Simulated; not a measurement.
# Ho (P6_3/mmc): coupling and resistivity by level of theory, part 2 of 4

Each step names its level of theory.

So far. Step 2 (Relaxing tightly for phonons): The largest force is now zero by symmetry and the largest stress component 0.0037 GPa. Step 3 (Tight relaxation (PBEsol, norm-conserving …): The largest force is now zero by symmetry and the largest stress component 5.0e-4 GPa, small enough for phonons.

**4. Coupling and resistivity: PBEsol at its own relaxed cell (continued)**

Level of this step: DFT PBEsol, scalar-relativistic, plane waves, norm-conserving pseudopotentials, 4f of the trivalent lanthanide in the core.

Solved on the 3×3×2 mesh alone; all other wavevectors are interpolated. The phonon branches at the labelled points (cm⁻¹):

| point | branch 1 | branch 2 | branch 3 | branch 4 | branch 5 | branch 6 |
| --- | --- | --- | --- | --- | --- | --- |
| Γ | 0 | 0 | 0 | 71 | 71 | 116 |
| halfway | 44 | 46 | 70 | 86 | 88 | 117 |
| M | 57 | 62 | 95 | 97 | 101 | 109 |
| halfway | 66 | 67 | 88 | 95 | 100 | 105 |
| K | 79 | 79 | 82 | 82 | 95 | 106 |
| halfway | 51 | 58 | 66 | 89 | 93 | 115 |
| Γ | 0 | 0 | 0 | 71 | 71 | 116 |
| halfway | 26 | 26 | 47 | 65 | 65 | 108 |
| A | 49 | 49 | 49 | 49 | 85 | 85 |
| halfway | 64 | 64 | 65 | 65 | 94 | 94 |
| L | 64 | 64 | 71 | 71 | 110 | 110 |
| halfway | 49 | 49 | 85 | 85 | 106 | 106 |
| H | 40 | 40 | 95 | 95 | 101 | 101 |
| halfway | 57 | 57 | 75 | 75 | 96 | 96 |
| A | 49 | 49 | 49 | 49 | 85 | 85 |
| jump to L | 64 | 64 | 71 | 71 | 110 | 110 |
| halfway | 57 | 60 | 87 | 89 | 102 | 112 |
| M | 57 | 62 | 95 | 97 | 101 | 109 |
| jump to H | 40 | 40 | 95 | 95 | 101 | 101 |
| halfway | 56 | 56 | 94 | 96 | 96 | 102 |
| K | 79 | 79 | 82 | 82 | 95 | 106 |

The phonon branches as a text plot (rows in cm⁻¹):

```
    115 |******          *******
    110 |      ***              *        ***            *****
    105 |         *******               *   ***  *       *     **
    100 |      ***     **        *     *       ** *       *****
     95 |     ************            *       ***  *       ******
     90 |    ***  * * *  *        *          *      *     *    *
     86 |   * *    *      *        ***           *   ***  *     *
     81 |  ***      ****   *                *     *      *
     76 | **        * ***   *     *        *       *    **      *
     71 |*         *    *    ***        ***         *
     66 |         *    * *      *     *****             *      *
     61 |      ****     * *      *   *     *         *  *****
     56 |   * ****       *          **            *****  ****
     51 |    **          * *      ***       *    *     *      *
     46 |  *              *     * *          *
     42 |   *                                 ***            *
     37 |   *              **    *
     32 | **
     27 |                   *   *
     22 | *                 *
     17 |*                   * *
     12 |*                   * *
      7 |
      2 |                     *
         Γ      M    K        Γ   A       L    H       A|L M|H  K
```

The Eliashberg function α²F has structure finer than the step of the table below, so its rows give means over 0.5 meV, whole bins alone (the curve runs from 0.056 to 14.3 meV). Peaks (meV: height): α²F 6.80: 0.595, 9.38: 0.469, 12.31: 0.559, 12.87: 0.582; α²F tr 6.24: 0.685, 9.38: 0.533, 12.31: 0.687, 12.87: 0.696.

The Eliashberg function α²F by phonon energy; means over each step:

```csv
phonon energy (meV),α²F,α²F tr
0.5,0,0
1.0,1.0e-4,2.5e-5
1.5,5.5e-4,1.7e-4
2.0,0.00244,8.4e-4
2.5,0.00648,0.00244
3.0,0.0122,0.00548
3.5,0.0201,0.0105
4.0,0.0313,0.0188
4.5,0.0448,0.0295
5.0,0.0683,0.0503
5.5,0.210,0.202
6.0,0.460,0.513
6.5,0.578,0.662
7.0,0.558,0.622
7.5,0.471,0.539
8.0,0.365,0.404
8.5,0.317,0.306
9.0,0.386,0.398
9.5,0.440,0.499
10.0,0.395,0.445
10.5,0.342,0.383
11.0,0.324,0.366
11.5,0.316,0.364
12.0,0.335,0.389
12.5,0.488,0.597
13.0,0.507,0.609
13.5,0.181,0.211
14.0,0.0658,0.0766
```

Resistivity, by row:

```
T (K)  ρ_xx (μΩ cm)    ρ_yy    ρ_zz  ρ by Ziman's lowest order, mean  ρ by relaxation times, mean  within 2 % of the coarser mesh
   20        0.6432  0.6432  0.3831                           0.8352                       0.5594                              no
   50         7.251   7.251   4.464                            6.832                        6.101                              no
   80         14.66   14.66   9.016                            13.27                        12.29                              no
  100         19.34   19.34   11.88                             17.4                        16.21                              no
  150         30.58   30.58   18.69                            27.43                        25.61                              no
  200         41.56   41.56   25.23                            37.25                        34.77                              no
  273         57.49   57.49   34.52                            51.49                        48.01                              no
  300         63.38   63.38   37.89                            56.75                         52.9                              no
  400         85.29   85.29   50.19                            76.32                           71                              no
  500         107.4   107.4    62.3                            96.11                        89.22                              no
  600         129.7   129.7   74.32                            116.2                        107.5                              no
  800         174.7   174.7   98.48                            157.2                        144.4                              no
```

Some points of the scattering mesh along the symmetry lines, up to three branches each (those of largest λ), at most 39 rows; the frequencies are those of the scattering step, which can differ from the solved and plainly interpolated ones; single rows converge slowly. Mode couplings:

```
    q1      q2     q3  branch  ħω (meV)     λ_q  half width (meV)
0.3333       0      0       1      6.25   0.117            0.0245
0.3333       0      0       3     10.34   0.152            0.0868
0.3333       0      0       5     11.61   0.142             0.103
0.3333  0.3333      0       1       9.6   0.193            0.0952
0.3333  0.3333      0       2       9.6   0.193            0.0952
0.3333  0.3333      0       3        10   0.164            0.0879
     0       0  0.125       3      2.94  0.0715           0.00332
     0       0  0.125       4      7.99  0.0969            0.0332
     0       0  0.125       5      7.99  0.0969            0.0332
0.0833       0    0.5       1      6.13  0.0847             0.017
0.0833       0    0.5       3      6.23   0.111            0.0231
0.0833       0    0.5       4      6.23   0.111            0.0231
0.4167       0    0.5       1      7.93   0.242            0.0814
0.4167       0    0.5       2      7.93   0.242            0.0814
0.4167       0    0.5       3      8.83   0.157            0.0654
  0.25    0.25    0.5       1      5.92   0.481            0.0904
  0.25    0.25    0.5       2      5.92   0.481            0.0904
  0.25    0.25    0.5       3        11  0.0996            0.0646
   0.5       0  0.375       1      7.56   0.237            0.0725
   0.5       0  0.375       3      8.91   0.171             0.073
   0.5       0  0.375       5     12.07   0.151             0.118
0.3333  0.3333    0.5       1      5.09    0.76             0.105
0.3333  0.3333    0.5       2      5.09    0.76             0.105
0.3333  0.3333    0.5       3     11.82   0.113            0.0844
0.3333  0.3333      0       1       9.6   0.193            0.0952
0.3333  0.3333      0       2       9.6   0.193            0.0952
0.3333  0.3333      0       3        10   0.164            0.0879
```

Largest shares of lambda; single rows converge slowly. Strongest modes:

| q1 | q2 | q3 | star | branch | ħω (meV) | λ_q | half width (meV) |
| --- | --- | --- | --- | --- | --- | --- | --- |
| 0.25 | 0.3333 | 0.375 | 24 | 1 | 5.507 | 0.5253 | 0.08535 |
| 0.1667 | 0.3333 | 0.375 | 24 | 1 | 5.967 | 0.3992 | 0.07618 |
| 0.25 | 0.3333 | 0.375 | 24 | 2 | 6.305 | 0.3948 | 0.0841 |
| 0.25 | 0.3333 | 0.25 | 24 | 1 | 6.367 | 0.3372 | 0.07326 |
| 0.1667 | 0.3333 | 0.25 | 24 | 1 | 6.151 | 0.3227 | 0.06542 |
| 0.08333 | 0.4167 | 0.375 | 24 | 1 | 6.702 | 0.2922 | 0.07034 |
| 0.25 | 0.3333 | -0.5 | 12 | 2 | 5.469 | 0.5828 | 0.09342 |
| 0.25 | 0.3333 | -0.5 | 12 | 1 | 5.469 | 0.5828 | 0.09342 |

300 K. Table of cumulative share of the conductivity by mean free path:

| mean free path (nm) | along x | along z |
| --- | --- | --- |
| 0.794 | 0.00858 | 0.00261 |
| 0.891 | 0.0333 | 0.00876 |
| 1 | 0.0577 | 0.0207 |
| 1.12 | 0.0672 | 0.0365 |
| 1.26 | 0.0884 | 0.0671 |
| 1.41 | 0.139 | 0.208 |
| 1.58 | 0.198 | 0.409 |
| 1.78 | 0.318 | 0.537 |
| 2.00 | 0.421 | 0.675 |
| 2.24 | 0.539 | 0.761 |
| 2.51 | 0.699 | 0.827 |
| 2.82 | 0.858 | 0.891 |
| 3.16 | 0.927 | 0.933 |
| 3.55 | 0.999 | 0.951 |

Resistivity by mesh:

```
   mesh  T (K)  mean rho (μΩ cm)
12x12x8     20            0.5565
12x12x8    300             54.88
12x12x8    800             149.3
  6x6x4     20            0.6394
  6x6x4    300             69.45
  6x6x4    800             184.7
```

No LO-TO term; unit eigenvectors of the mass-weighted matrix. Modes at Γ:

```
mode  frequency (cm⁻¹)  symmetry
   1               0.0   unnamed
   2               0.0   unnamed
   3               0.0   unnamed
   4              71.2       E2g
   5              71.2       E2g
   6             116.2       B1g
```

Displacements in mode 4 (71.2 cm⁻¹), the largest set to 1:
```
Ho1  0.00  1.00  0.00
Ho2  0.00 -1.00  0.00
```

Displacements in mode 6 (116.2 cm⁻¹), the largest set to 1:
```
Ho1  0.00  0.00  1.00
Ho2  0.00  0.00 -1.00
```

Phonopy on the run's constants, 19x19x11 mesh, Gaussian sigma 2.0 cm⁻¹. Table of modes, Ho by wavenumber; read off at these points:

```
wavenumber (cm⁻¹)  modes, Ho (1/cm⁻¹/cell)
            -5.00                   6.7e-6
            -2.50                   6.8e-5
             0.00                   1.5e-4
             2.50                   6.7e-5
             5.00                   2.0e-5
             7.50                   2.2e-4
            10.00                   7.2e-4
            12.50                  0.00107
            15.00                  0.00154
            17.50                  0.00182
            20.00                  0.00291
            22.50                  0.00444
            25.00                  0.00379
            27.50                  0.00504
            30.00                  0.00808
            32.50                  0.00868
            35.00                   0.0101
            37.50                   0.0143
            40.00                   0.0207
            42.50                   0.0333
            45.00                   0.0519
            47.50                   0.0706
            50.00                   0.0777
            52.50                   0.0827
            53.80                   0.0837
            55.00                   0.0836
            57.50                   0.0823
            60.00                   0.0791
            62.50                   0.0747
            65.00                   0.0687
            67.50                   0.0667
            70.00                   0.0674
            72.50                   0.0721
            75.00                   0.0778
            77.50                   0.0832
            80.00                   0.0890
            81.20                   0.0907
            82.50                   0.0898
            85.00                   0.0848
            87.50                   0.0839
            90.00                   0.0894
            92.50                   0.0947
            95.00                   0.0901
            97.50                   0.0832
           100.00                   0.0920
           102.50                   0.0934
           105.00                   0.0943
           106.10                   0.0952
           107.50                   0.0920
           110.00                   0.0747
           112.50                   0.0488
           115.00                   0.0275
           117.50                   0.0138
           120.00                  0.00278
           122.50                   1.8e-4
           125.00                        0
```

Some states were left unconverged by the eigensolver. By its own test the run is not converged in the mesh. λ = 0.817 and 54.9 μΩ cm at 300 K. The run's own test puts 40 % between its two finest meshes on the component of the resistivity at 300 K that moves most, so it is not converged.

**5. Resistivity: the database cell, unrelaxed**

The base functional is run at the starting cell, unrelaxed, so that the lattice constant is the database's and not the functional's.

This step: DFT PBE, scalar-relativistic, plane waves, norm-conserving pseudopotentials, 4f of the trivalent lanthanide in the core.

input.yaml reads:

```yaml
crystal:
  lattice:
    - [3.5773, 0.0, 0.0]
    - [-1.78865, 3.098032677, 0.0]
    - [0.0, 0.0, 5.6158]
  atoms:
    - { symbol: Ho, position: [0.3333333333, 0.6666666667, 0.25] }
    - { symbol: Ho, position: [0.6666666667, 0.3333333333, 0.75] }
kpoints:
  mp_grid: { grid: [9, 9, 4] }
hamiltonian:
  xc: pbe
  pseudopotentials:
    kind: nc
    paw: { Ho: "pseudopotentials/pbe/nc/lanthanide_3plus/Ho.nc.paw" }
scf:
  occupations: { method: methfessel_paxton, width: 0.2 }
output:
  eigenvalues: true
phonons:
  method: dfpt
  qmesh: [3, 3, 2]
  temperatures: { t_max: 1000, t_step: 50 }
  qpath:
    path:
      - [[0.0, 0.0, 0.0], [0.5, 0.0, 0.0], [0.33333333, 0.33333333, 0.0], [0.0, 0.0, 0.0], [0.0, 0.0, 0.5], [0.5, 0.0, 0.5], [0.33333333, 0.33333333, 0.5], [0.0, 0.0, 0.5]]
      - [[0.5, 0.0, 0.5], [0.5, 0.0, 0.0]]
      - [[0.33333333, 0.33333333, 0.5], [0.33333333, 0.33333333, 0.0]]
    npoints: 10
  electrical_resistivity:
    mesh: [12, 12, 8]
    temperatures: [20.0, 50.0, 80.0, 100.0, 150.0, 200.0, 273.0, 300.0, 400.0, 500.0, 600.0, 800.0]
  superconductivity: { mesh: [12, 12, 8], eliashberg_equations: false }
```

Started as:

```bash
dft run input.yaml --threads 4 --pin off --max-ram 10240MiB --backend cpu --events-out ev --progress --plain --runs-dir out
```

Numbers of over 12 decimals in the logs are rounded to 6 here.

Log:

```text
[...]
Crystal: 2 atoms, lattice volume = 62.238 Å³
Basis set: ecut = 680.284656 eV, 2489 PW (Γ), exchange–correlation on 64×64×96 points (8 copies of the dense FFT grid, shifted against one another)
Bands: 15, of which v1, the nominal top of the filled ones, is band 11 counted from 1 (10 counted from 0)
Symmetry: 24 space group operations
k-points: 36 of 324
[...]
SCF iter   1: F=—  HF=-2402.797050 eV  |F-HF|=—  |Δ(HF+E_count)|=         —  Δρ=1.29e-2  dr2=1.52e-1  ethr=3.10e-3  ⟨swp⟩=4.8  Hψ=2385  notcnv=0
[...]
SCF iter   8: F=-2402.764324 eV  HF=-2402.764324 eV  |F-HF|=4.55e-13  |Δ(HF+E_count)|=  3.46e-11  S|Δr|=    0.00e0  Δρ=9.26e-8  dr2=5.06e-12  ethr=1.00e-12  ⟨swp⟩=9.0  Hψ=3657  notcnv=0
SCF 1 converged in 8 iterations: F = -2402.764324 eV  dr2 = 5.06e-12
[...]
SCF iter   1: F=—  HF=-2402.797050 eV  |F-HF|=—  |Δ(HF+E_count)|=         —  Δρ=1.29e-2  dr2=1.52e-1  ethr=3.10e-3  ⟨swp⟩=4.8  Hψ=2385  notcnv=0
[...]
SCF iter   8: F=-2402.764324 eV  HF=-2402.764324 eV  |F-HF|=9.09e-13  |Δ(HF+E_count)|=  3.50e-11  S|Δr|=    0.00e0  Δρ=9.24e-8  dr2=5.04e-12  ethr=1.00e-12  ⟨swp⟩=4.0  Hψ=1696  notcnv=0
SCF 2 converged in 8 iterations: F = -2402.764324 eV  dr2 = 5.04e-12
[...]
SCF converged after 8 iterations
[...]
Free energy (F): -2402.764324 eV
[...]
Internal energy: -2402.762189 eV  (E = F + TS)
E sigma→0 (E₀):  -2402.763790 eV
Entropy (-TS):   -0.002136 eV (-1.068 meV/atom)
Fermi energy:    10.232616 eV
[...]
--- Band table (eV; the first three rows and the last of 36) ---
  k-point 0: bands = [... 7 lower, -13.4329, 4.9152, 7.9942, 11.3122, 12.0962, 12.0962, 12.4514, 12.7995]
  k-point 1: bands = [... 7 lower, -13.4942, 5.3639, 7.6462, 10.9965, 11.9330, 11.9330, 12.0276, 12.4582]
  k-point 2: bands = [... 7 lower, -13.5305, 6.5098, 6.5098, 11.2327, 11.2327, 12.0087, 12.0087, 12.0087]
  k-point 35: bands = [... 7 lower, -13.5532, 9.6394, 9.6394, 9.8010, 9.8010, 10.7205, 10.7205, 13.2452]
[...]
ASR residual: 7.652e-5 → 0.000e0 eV/Å²; symmetrization residual: 2.842e-14 eV/Å²
  ASR residual per site (eV/Å²): 7.65e-5 7.65e-5
  Γ frequencies (cm⁻¹): 0.00 0.00 0.00 69.03 69.03 110.54
--- Phonons (arbitrary-q DFPT): 6 irreducible q on the 3×3×2 mesh ---
[...]
interpolated dispersion: 93 rows × 6 modes
[...]
--- Electrical resistivity: potentials and phonons of a 3×3×2 supercell ---
[...]
at the Fermi level of each mesh (of a tensor a third of its trace):
[...]
12×12×8                     1.7721              4.1282    0.7066    0.7838           8.211
          6×6×4                     1.7492              3.9042    0.6839    0.7895           8.376
  resistivity on the deck's mesh, µΩ·cm:
[...]
20.00     5.3603e-1              no     6.2644e-1     6.2644e-1     3.5521e-1       8.2929e-1         5.4434e-1
     50.00      6.5232e0              no      7.5389e0      7.5389e0      4.4920e0        7.0795e0          6.2160e0
     80.00      1.3242e1              no      1.5302e1      1.5302e1      9.1201e0        1.3776e1          1.2554e1
    100.00      1.7471e1              no      2.0189e1      2.0189e1      1.2034e1        1.8071e1          1.6555e1
    150.00      2.7625e1              no      3.1927e1      3.1927e1      1.9020e1        2.8493e1          2.6180e1
    200.00      3.7547e1              no      4.3418e1      4.3418e1      2.5804e1        3.8735e1          3.5600e1
    273.00      5.1917e1              no      6.0120e1      6.0120e1      3.5511e1        5.3631e1          4.9273e1
    300.00      5.7230e1              no      6.6315e1      6.6315e1      3.9061e1        5.9155e1          5.4335e1
    400.00      7.6971e1              no      8.9424e1      8.9424e1      5.2065e1        7.9782e1          7.3178e1
    500.00      9.6872e1              no      1.1284e2      1.1284e2      6.4931e1        1.0076e2          9.2202e1
    600.00      1.1695e2              no      1.3654e2      1.3654e2      7.7772e1        1.2211e2          1.1141e2
    800.00      1.5736e2              no      1.8423e2      1.8423e2      1.0361e2        1.6586e2          1.5000e2
[...]
Hall coefficient in a weak field at 20 K (a third of the trace): -1.676e-10 m³/C (as a tensor it moves by 47.9 % between the two finest meshes); by each state's relaxation time: -1.748e-10 m³/C; by a constant relaxation time: -9.208e-11 m³/C
[...]
vibrations of 18 cells: unjudged by the run; compare a larger repeat
[...]
--- Superconductivity: potentials and phonons of a 3×3×2 supercell ---
[...]
mesh         λ    ħω_log (meV)  μ* declared at (meV)
        12×12×8    0.7066           8.211                8.872
          6×6×4    0.6839           8.376                9.015
  λ by the species' shares of the modes' patterns: Ho 0.7066
[...]
0.08      3.952         4.102             -             -             -             -              -
      0.10      3.390         3.508             -             -             -             -              -
      0.12      2.861         2.952             -             -             -             -              -
      0.13      2.609         2.689             -             -             -             -              -
      0.14      2.368         2.437             -             -             -             -              -
      0.16      1.915         1.967             -             -             -             -              -
      0.20      1.149         1.176             -             -             -             -              -
[...]
vibrations of 18 cells: unjudged by the run; compare a larger repeat
[...]
```

It took 2.9 min on 4 threads of Arm Neoverse V2, shared host; peak memory 2.2 GiB.

This step gave:

| Item | Value |
| --- | --- |
| volume per atom | 31.12 Å³ |
| zero point energy | 0.02893 eV/cell |
| highest frequency, solved or plainly interpolated | 111.8 cm⁻¹ |
| Debye temperature (second moment) | 149 K |
| resistivity at 300 K | 57.23 μΩ cm, mean of the axes |
| coupling constant λ | 0.7066 |
| density of states at the Fermi level | 1.772 states/eV a spin and cell |
| log mean phonon energy ħω_log | 8.211 meV |
| transport coupling constant λ_tr | 0.7725, 0.7725, 0.8064 (xx, yy, zz) |
| Drude plasma energy | 3.695, 3.695, 4.881 eV (xx, yy, zz) |
| resistivity times mean free path | 13.16, 13.16, 7.068 × 10⁻¹⁶ Ω m² (xx, yy, zz) |
| second-moment phonon energy ħω₂ | 8.872 meV |
| coupling λ by branch | 0.18, 0.154, 0.121, 0.102, 0.0838, 0.0654 (branches by rank of frequency) |

Resistivity, by row:

```csv
T (K),ρ_xx (μΩ cm),ρ_yy,ρ_zz,"ρ by Ziman's lowest order, mean","ρ by relaxation times, mean",within 2 % of the coarser mesh
20,0.6264,0.6264,0.3552,0.8293,0.5443,no
50,7.539,7.539,4.492,7.08,6.216,no
80,15.3,15.3,9.12,13.78,12.55,no
100,20.19,20.19,12.03,18.07,16.55,no
150,31.93,31.93,19.02,28.49,26.18,no
200,43.42,43.42,25.8,38.74,35.6,no
273,60.12,60.12,35.51,53.63,49.27,no
300,66.32,66.32,39.06,59.15,54.34,no
400,89.42,89.42,52.07,79.78,73.18,no
500,112.8,112.8,64.93,100.8,92.2,no
600,136.5,136.5,77.77,122.1,111.4,no
800,184.2,184.2,103.6,165.9,150,no
```

Some states were left unconverged by the eigensolver. By its own test the run is not converged in the mesh. λ = 0.707 and 57.2 μΩ cm at 300 K. This session holds no earlier run at the same level of theory and cell to set it against. The run's own test puts 41 % between its two finest meshes on the component of the resistivity at 300 K that moves most, so it is not converged.

(Continued in part 3 of 4.)

[Logs are printed without paths, hosts, clocks, repeated set-up lines and the standing remarks that a program may print on its own settings, such as how far it seeks lower states.]

[Hosts, paths, dates, database ids (printed as entryN), source tags and the programs' standing remarks are cut or masked in the printed files.]
